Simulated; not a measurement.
**Optical response of AgI**

What colour and refractive index does AgI have at this level of theory? The cell comes from an older database entry, whose edges can differ from later determinations, mostly by under a per cent.

Program: an electronic-structure code. Level of theory: DFT, PBE, plane-wave PAW, default files, scalar-relativistic, independent-particle optical response without local fields. Results are calculated unless marked as measured.

Report form: the programs' logs are mostly left out.

The database entry behind the starting cell differs from later determinations by our own check (about 0.3 % short), so it need not match the best structure at ambient conditions.

## (1) The structure

It takes space group F-43m (No. 216, cubic). The conventional cell has a = 6.473 Å, b = 6.473 Å, c = 6.473 Å, α = 90.00°, β = 90.00°, γ = 90.00°. I has 4 Ag at 2.80 Å nearest. Nearest to Ag lie 4 I at 2.80 Å. Farther neighbours and most contacts between anions are not listed.

## (2) Ground state and bands

First the ground state: is it a metal or has it a gap?

This step: DFT, PBE, plane-wave PAW, default files, scalar-relativistic, ground state.

Input file input.yaml:

```yaml
crystal:
  lattice:
    - [0.0, 3.2365, 3.2365]
    - [3.2365, 0.0, 3.2365]
    - [3.2365, 3.2365, 0.0]
  atoms:
    - { symbol: I, position: [0.75, 0.75, 0.75] }
    - { symbol: Ag, position: [0.0, 0.0, 0.0] }
kpoints:
  mp_grid: { grid: [6, 6, 6] }
  band_path:
    path:
      - [[0.0, 0.0, 0.0], [0.5, 0.0, 0.5], [0.5, 0.25, 0.75], [0.375, 0.375, 0.75], [0.0, 0.0, 0.0], [0.5, 0.5, 0.5], [0.625, 0.25, 0.625], [0.5, 0.25, 0.75], [0.5, 0.5, 0.5], [0.375, 0.375, 0.75]]
      - [[0.625, 0.25, 0.625], [0.5, 0.0, 0.5]]
    npoints: 6
scf:
  occupations: { method: fermi_dirac, width: 0.05 }
  n_extra_bands: 6
hamiltonian:
  xc: pbe
  pseudopotentials: { kind: paw }
output:
  forces: true
  stress: true
  populations: true
  write_bands: true
  write_density: true
  write_potential: true
  elf: true
  volumetric_format: npy
```

On the command line:

```bash
$ dft run input.yaml --threads 4 --pin off --max-ram 8192MiB --backend cpu --events-out ev --progress --plain --runs-dir out
```

Wall time 3.3 s (4 threads of Intel Xeon Platinum 8259CL at 2.50GHz (Skylake/Cascade Lake), shared host); peak memory 0.43 GiB; 11 s of CPU time.

Numbers from this step:

* free energy: -15103.9739 eV
* Fermi energy: 7.658 eV
* gap by band count: 1.339 eV
* electrons: 36
* symmetry operations: 24
* pressure: 2.242 GPa
* volume: 67.80 Å³
* gap on the path: 1.339 eV
* least direct gap on the path: 1.339 eV

There is a gap, 1.34 eV on the path, so no carriers' term is needed. The cell is left with a pressure of 2.2 GPa, as it stands unrelaxed at this level.

The electronic bands at the labelled points (eV, zero at the Fermi level; v1 is the highest filled band, c1 the lowest empty one):

```
    point     v4     v3     v2     v1    c1    c2    c3    c4
        Γ  -3.81  -0.70  -0.70  -0.70  0.64  5.05  5.05  5.05
  halfway  -3.77  -2.20  -1.63  -1.63  2.70  3.59  6.53  6.53
        X  -3.69  -3.34  -2.52  -2.52  2.89  3.15  7.83  8.99
  halfway  -3.61  -3.50  -2.69  -2.42  3.46  3.54  7.13  7.32
        W  -3.58  -3.49  -2.88  -2.36  4.09  4.52  5.71  6.38
  halfway  -3.66  -3.51  -2.79  -2.27  3.64  4.35  6.29  6.79
        K  -3.78  -3.53  -2.73  -2.15  3.23  4.31  7.00  7.38
  halfway  -3.78  -2.59  -1.86  -1.10  2.60  4.82  5.40  5.70
        Γ  -3.81  -0.70  -0.70  -0.70  0.64  5.05  5.05  5.05
  halfway  -3.82  -2.43  -1.07  -1.07  1.91  5.02  5.51  5.51
        L  -3.78  -3.66  -1.44  -1.44  2.06  5.54  5.54  6.53
  halfway  -3.79  -3.59  -2.15  -1.70  2.94  4.81  6.18  6.44
        U  -3.78  -3.53  -2.73  -2.15  3.23  4.31  7.00  7.38
  halfway  -3.66  -3.51  -2.79  -2.27  3.64  4.35  6.29  6.79
        W  -3.58  -3.49  -2.88  -2.36  4.09  4.52  5.71  6.38
  halfway  -3.77  -3.56  -2.28  -1.82  3.20  4.72  5.83  6.92
        L  -3.78  -3.66  -1.44  -1.44  2.06  5.54  5.54  6.53
  halfway  -3.79  -3.59  -2.15  -1.70  2.94  4.81  6.18  6.44
        K  -3.78  -3.53  -2.73  -2.15  3.23  4.31  7.00  7.38
jump to U  -3.78  -3.53  -2.73  -2.15  3.23  4.31  7.00  7.38
  halfway  -3.65  -3.47  -2.62  -2.41  3.06  3.46  7.47  8.30
        X  -3.69  -3.34  -2.52  -2.52  2.89  3.15  7.83  8.99
```

Electrostatic potential energy in the ac plane of a cell with a along [110], b along [-110] and c along [001] of the cube at fractional y = 0.000, with atoms of I and Ag within 0.2 Å of it. With pseudopotentials it is smooth inside the atoms' cores, unlike the true potential.

Ten even steps from '_' (-27 eV) to '@' (12 eV), each cell a mean:
```
____==%%@@@@@@@@@@@@**..______==%%@@@@@@@@@@@@**..__
..--**%%@@@@@@@@@@@@%%==....--**%%@@@@@@@@@@@@%%==..
**##%%@@@@@@@@@@@@@@@@%%****##%%@@@@@@@@@@@@@@@@%%**
@@@@@@@@@@@@@@@@@@@@@@@@@@@@@@@@@@@@@@@@@@@@@@@@@@@@
@@@@@@@@@@@@@@@@@@@@@@@@@@@@@@@@@@@@@@@@@@@@@@@@@@@@
@@@@@@@@@@@@@@@@@@@@@@@@@@@@@@@@@@@@@@@@@@@@@@@@@@@@
@@@@@@@@@@@@@@@@@@@@@@@@@@@@@@@@@@@@@@@@@@@@@@@@@@@@
@@@@@@@@@@@@@@@@@@@@@@@@@@@@@@@@@@@@@@@@@@@@@@@@@@@@
@@@@@@@@@@@@@@@@@@@@@@@@@@@@@@@@@@@@@@@@@@@@@@@@@@@@
@@@@@@@@@@%%%%%%@@@@@@@@@@@@@@@@@@@@%%%%%%@@@@@@@@@@
@@@@@@@@%%**++++##%%@@@@@@@@@@@@@@%%**++++##%%@@@@@@
@@@@@@%%++==++====##@@@@@@@@@@@@%%++==++====##@@@@@@
@@@@@@##==##@@%%==++%%@@@@@@@@@@##==##@@%%==++%%@@@@
@@@@@@**==%%@@@@++++%%@@@@@@@@@@**==%%@@@@++++%%@@@@
%%%%%%##==++%%##==**%%%%%%%%%%%%##==++%%##==**%%%%%%
--++##%%**======++##%%**==--++##%%**======++##%%**==
__..++%%%%######%%%%##--____..++%%%%######%%%%##--__
____--%%@@@@@@@@@@%%**..______--%%@@@@@@@@@@%%**..__
```

Valence density in the ac plane of a cell with a along [110], b along [-110] and c along [001] of the cube at fractional y = 0.000, with atoms of I and Ag within 0.2 Å of it. It is the smooth field of the valence electrons, not physical close to the nuclei.

Ten steps, logarithmic in the rise over the least value, from '_' (0 e/Å³) to '@' (18 e/Å³), each cell a mean:
```
@@%%++::__________..--**@@@@%%++::__________..--**@@
##++--..____________::==**##++--..____________::==**
--::..______________..::----::..______________..::--
....____________________......____________________..
____________________________________________________
____________________________________________________
____________________________________________________
____________________________________________________
____________________________________________________
________..........________________..........________
______..::::----::..____________..::::----::..______
______..--++**++--::..__________..--++**++--::..____
____..::==##@@%%**--..________..::==##@@%%**--..____
____..::==%%@@@@**--::..______..::==%%@@@@**--::..__
::....::--**%%##++--::....::....::--**%%##++--::....
++==::::::--====--::::--++++==::::::--====--::::--++
%%##==::::::::::::..::++%%%%##==::::::::::::..::++%%
@@%%++::............--##@@@@%%++::............--##@@
```

## (3) Spectrum

With the density converged, the vertical transitions are summed over the zone.

This step: DFT, PBE, plane-wave PAW, default files, scalar-relativistic, independent-particle optical response without local fields.

input.yaml, the sections that differ from step 2:

```yaml
kpoints:
  mp_grid: { grid: [6, 6, 6] }
scf:
  occupations: { method: fixed }
output:
  optics:
    e_range: [0, 22]
    de: 0.05
    sigma: 0.1
    nscf_kmesh: { grid: [10, 10, 10] }
    bands: { spectra_wanted_up_to: 22 }
# crystal, hamiltonian: as in step 2
```

The job ended after 28 s (4 threads; peak memory 0.93 GiB; 1.7 min of CPU time).

Numbers from this step:

* electronic dielectric constant ε∞, mean over x, y and z (by symmetry where fewer were run): 5.758
* absorption onset, first axis (α over 10⁴ cm⁻¹, or the direct gap if that lies higher): 1.385 eV
* main peak of Im epsilon, first axis: 5.427 eV
* photocurrent from vertical transitions in a film 500 nm thick on a perfect mirror (two passes), AM1.5G, no front reflection, all carriers collected: 32.60 mA/cm²
* least direct gap on the mesh: 1.339 eV
* bands summed: 54
* spectra valid up to: 32.28 eV
* program's estimate of the k-sum error in Im epsilon: 0.07 %
* electrons in the f-sum: 23.26

The Im ε, any direction has structure finer than the step of the table below, so its rows give means over 1 eV, whole bins alone (the curve runs from 0 to 22 eV). Peaks (eV: height): 5.5: 10.5, 6.5: 10.4.

The Im ε, any direction by photon energy; means over each step:

photon energy (eV), Im ε, any direction and a bar:
```
        1        0.1 
        2        1.1 ####
        3        2.1 ########
        4        3.6 ##############
        5        5.1 ###################
        6        6.6 ##########################
        7        7.8 ##############################
        8        4.7 ##################
        9        2.4 #########
       10        2.1 ########
       11        1.4 #####
       12        1.0 ####
       13        0.9 ###
       14        0.9 ###
       15        1.2 ####
       16        0.9 ###
       17        0.7 ##
       18        0.6 ##
       19        0.6 ##
       20        0.5 ##
       21        0.4 #
```

The Re ε, any direction by photon energy:

photon energy (eV), Re ε, any direction and a bar from the least value:
```
        0       5.76 ########################
        1       6.10 #########################
        2       6.49 ###########################
        3       7.05 ############################
        4       5.44 ########################
        5       7.60 ##############################
        6       3.38 #################
        7      -0.59 #####
        8      -2.41 
        9      -0.52 ######
       10      -0.64 #####
       11      -0.71 #####
       12      -0.14 #######
       13       0.28 ########
       14       0.51 #########
       15       0.44 #########
       16       0.41 ########
       17       0.31 ########
       18       0.44 #########
       19       0.53 #########
       20       0.49 #########
       21       0.51 #########
       22       0.62 #########
```

The refractive index n and extinction k by photon energy:

```
photon energy (eV)      n      k
                 0   2.40      0
                 1   2.47      0
                 2   2.56  0.222
                 3   2.68  0.353
                 4   2.44  0.712
                 5   2.83  0.616
                 6   2.23   1.25
                 7   2.00   2.14
                 8   1.26   2.00
                 9  0.918   1.17
                10  0.839   1.16
                11  0.611   1.04
                12  0.671  0.765
                13  0.791  0.588
                14  0.894  0.534
                15  0.972  0.708
                16  0.832  0.536
                17  0.720  0.454
                18  0.768  0.386
                19  0.815  0.362
                20  0.778  0.344
                21  0.759  0.268
                22  0.813  0.203
```

The reflectivity at normal incidence, any direction has structure finer than the step of the table below, so its rows give means over 0.5 eV, whole bins alone (the curve runs from 0 to 22 eV). Peaks (eV: height): 5.45: 37.2, 7.05: 41.3, 8.15: 45.7, 9.75: 33.8, 10.85: 35.2, 15.25: 17.3.

The reflectivity at normal incidence, any direction by photon energy; means over each step:

photon energy (eV), reflectivity at normal incidence, any direction (%) and a bar:
```
      0.5       17.2 ###########
      1.0       18.0 ###########
      1.5       19.7 ############
      2.0       19.5 ############
      2.5       20.0 #############
      3.0       21.6 ##############
      3.5       24.0 ###############
      4.0       21.1 #############
      4.5       20.9 #############
      5.0       25.6 #################
      5.5       34.3 #######################
      6.0       26.1 #################
      6.5       33.9 #######################
      7.0       39.1 ###########################
      7.5       36.9 #########################
      8.0       43.7 ##############################
      8.5       43.1 ##############################
      9.0       28.4 ###################
      9.5       28.8 ###################
     10.0       29.5 ####################
     10.5       28.6 ###################
     11.0       32.7 ######################
     11.5       22.9 ###############
     12.0       20.1 #############
     12.5       14.1 ########
     13.0       10.6 ######
     13.5        8.2 ####
     14.0        7.4 ###
     14.5        7.4 ###
     15.0       12.2 #######
     15.5       12.5 #######
     16.0        9.5 #####
     16.5       10.2 #####
     17.0        9.1 #####
     17.5        7.0 ###
     18.0        6.1 ##
     18.5        5.1 ##
     19.0        4.8 #
     19.5        4.9 #
     20.0        5.0 ##
     20.5        4.3 #
     21.0        4.2 #
     21.5        2.9
```

Values under 1 per cm are given as 1. Absorption coefficient, any direction against photon energy:

photon energy (eV), log10 absorption coefficient, any direction (1/cm) and a bar:
```
     0.00        0.0 
     1.00        0.0 
     2.00        4.7 ######################
     3.00        5.0 ########################
     4.00        5.5 ##########################
     5.00        5.5 ###########################
     6.00        5.9 ############################
     7.00        6.2 ##############################
     8.00        6.2 ##############################
     9.00        6.0 #############################
    10.00        6.1 #############################
    11.00        6.1 #############################
    12.00        6.0 #############################
    13.00        5.9 ############################
    14.00        5.9 ############################
    15.00        6.0 #############################
    16.00        5.9 #############################
    17.00        5.9 ############################
    18.00        5.8 ############################
    19.00        5.8 ############################
    20.00        5.8 ############################
    21.00        5.8 ############################
    22.00        5.7 ###########################
```

Optical constants at common wavelengths, from n + ik = √ε:

```
wavelength (nm)     n      k  R (%)        1/α
           1550  2.44  0.000   17.5  over 1 mm
           1064  2.51  0.001   18.5     144 µm
            800  2.59  0.152   19.8     418 nm
            633  2.56  0.218   19.5     231 nm
            450  2.62  0.303   20.6     118 nm
            405  2.70  0.371   21.8      87 nm
            308  2.44  0.705   20.8      35 nm
```

Rows near the edge hang on the gap, which this functional as a rule makes too small, and phonon-assisted absorption is left out.

In reflection the computed colour is grey: x = 0.308, y = 0.323, luminous reflectivity 20 %.

The f-sum over the summed bands holds 23.3 of the cell's 36 electrons outside the frozen cores, 20 of which lie in bands more than 12 eV below the Fermi level, whose transitions come at higher energies. Up to 22 eV the strength has a mean oscillator energy of 7.1 eV, well above the main peak, so higher transitions carry much of it.

## (4) Static response with local fields

Perturbation theory gives the static response with local fields and the functional's kernel, and it needs no empty bands.

This step: DFT, PBE, plane-wave PAW, default files, scalar-relativistic, static field response by perturbation theory with local fields.

input.yaml, the sections that differ from step 3:

```yaml
dielectric: {}
# crystal, kpoints, scf, hamiltonian: as in step 3
# output: removed
```

The job ended after 24 s (4 threads; peak memory 0.64 GiB; 83 s of CPU time).

This step gave:

* electronic dielectric constant ε∞, mean over x, y and z (by symmetry where fewer were run): 5.346

ε∞ with local fields:

```
5.35 0.00 0.00
0.00 5.35 0.00
0.00 0.00 5.35
```

Diagonal elements. Born, by row:

```
atom  Z*xx (e)  Z*yy (e)  Z*zz (e)
  I1    -1.214    -1.214    -1.214
 Ag2     1.214     1.214     1.214
```

Mean Born charges are I -1.21 and Ag +1.21, against formal valences of -1 and +1. The largest lies a little above its ionic value.

## (5) Summary of results

| Quantity | Value |
| --- | --- |
| gap on the path | 1.34 eV |
| least direct gap on the path | 1.34 eV |
| electronic dielectric constant ε∞, mean over x, y and z (by symmetry where fewer were run) (independent particles) | 5.76 |
| absorption onset, first axis (α over 10⁴ cm⁻¹, or the direct gap if that lies higher) | 1.38 eV |
| main peak of Im epsilon, first axis | 5.43 eV |
| photocurrent from vertical transitions in a film 500 nm thick on a perfect mirror (two passes), AM1.5G, no front reflection, all carriers collected | 32.6 mA/cm² |
| electronic dielectric constant ε∞, mean over x, y and z (by symmetry where fewer were run) (static response with local fields) | 5.35 |

**Reading.** At this level (PBE, independent particles) AgI has ε∞ = 5.76 (5.35 with local fields) and n = 2.44 at 1550 nm; absorption sets in near 1.4 eV, and Im ε peaks at 5.4 eV. The gap on the path is direct, 1.34 eV. The absorption coefficient passes 10⁴ cm⁻¹ at 1.38 eV, in the infrared, so it absorbs across the visible. Distinct maxima of Im ε, read by a parabola through the highest points, lie at 5.43 eV (11), 6.54 eV (10), 6.93 eV (9.0) and 7.78 eV (6.2). The f-sum over the summed bands holds 23.3 of the cell's 36 electrons outside the frozen cores, 20 of which lie in bands more than 12 eV below the Fermi level, whose transitions come at higher energies. Up to 22 eV the strength has a mean oscillator energy of 7.1 eV, well above the main peak, so higher transitions carry much of it. In reflection the computed colour is grey: x = 0.308, y = 0.323, luminous reflectivity 20 %. With local fields and the functional's kernel the static response is 5.35 against 5.76 for independent particles (-7 %). In the base spectrum excitons and phonon-assisted transitions are missing, and so are local fields; PBE gaps are as a rule too small, which pulls the onset down and ε∞ up. In the base run ε includes the program's bounded estimate of what the bands above those summed add. Spin-orbit coupling is left out although heavy atoms are present.

[Logs are printed without paths, hosts, clocks, repeated set-up lines and the standing remarks that a program may print on its own settings, such as how far it seeks lower states.]

[Hosts, paths, dates, database ids (printed as entryN), source tags and the programs' standing remarks are cut or masked in the printed files.]
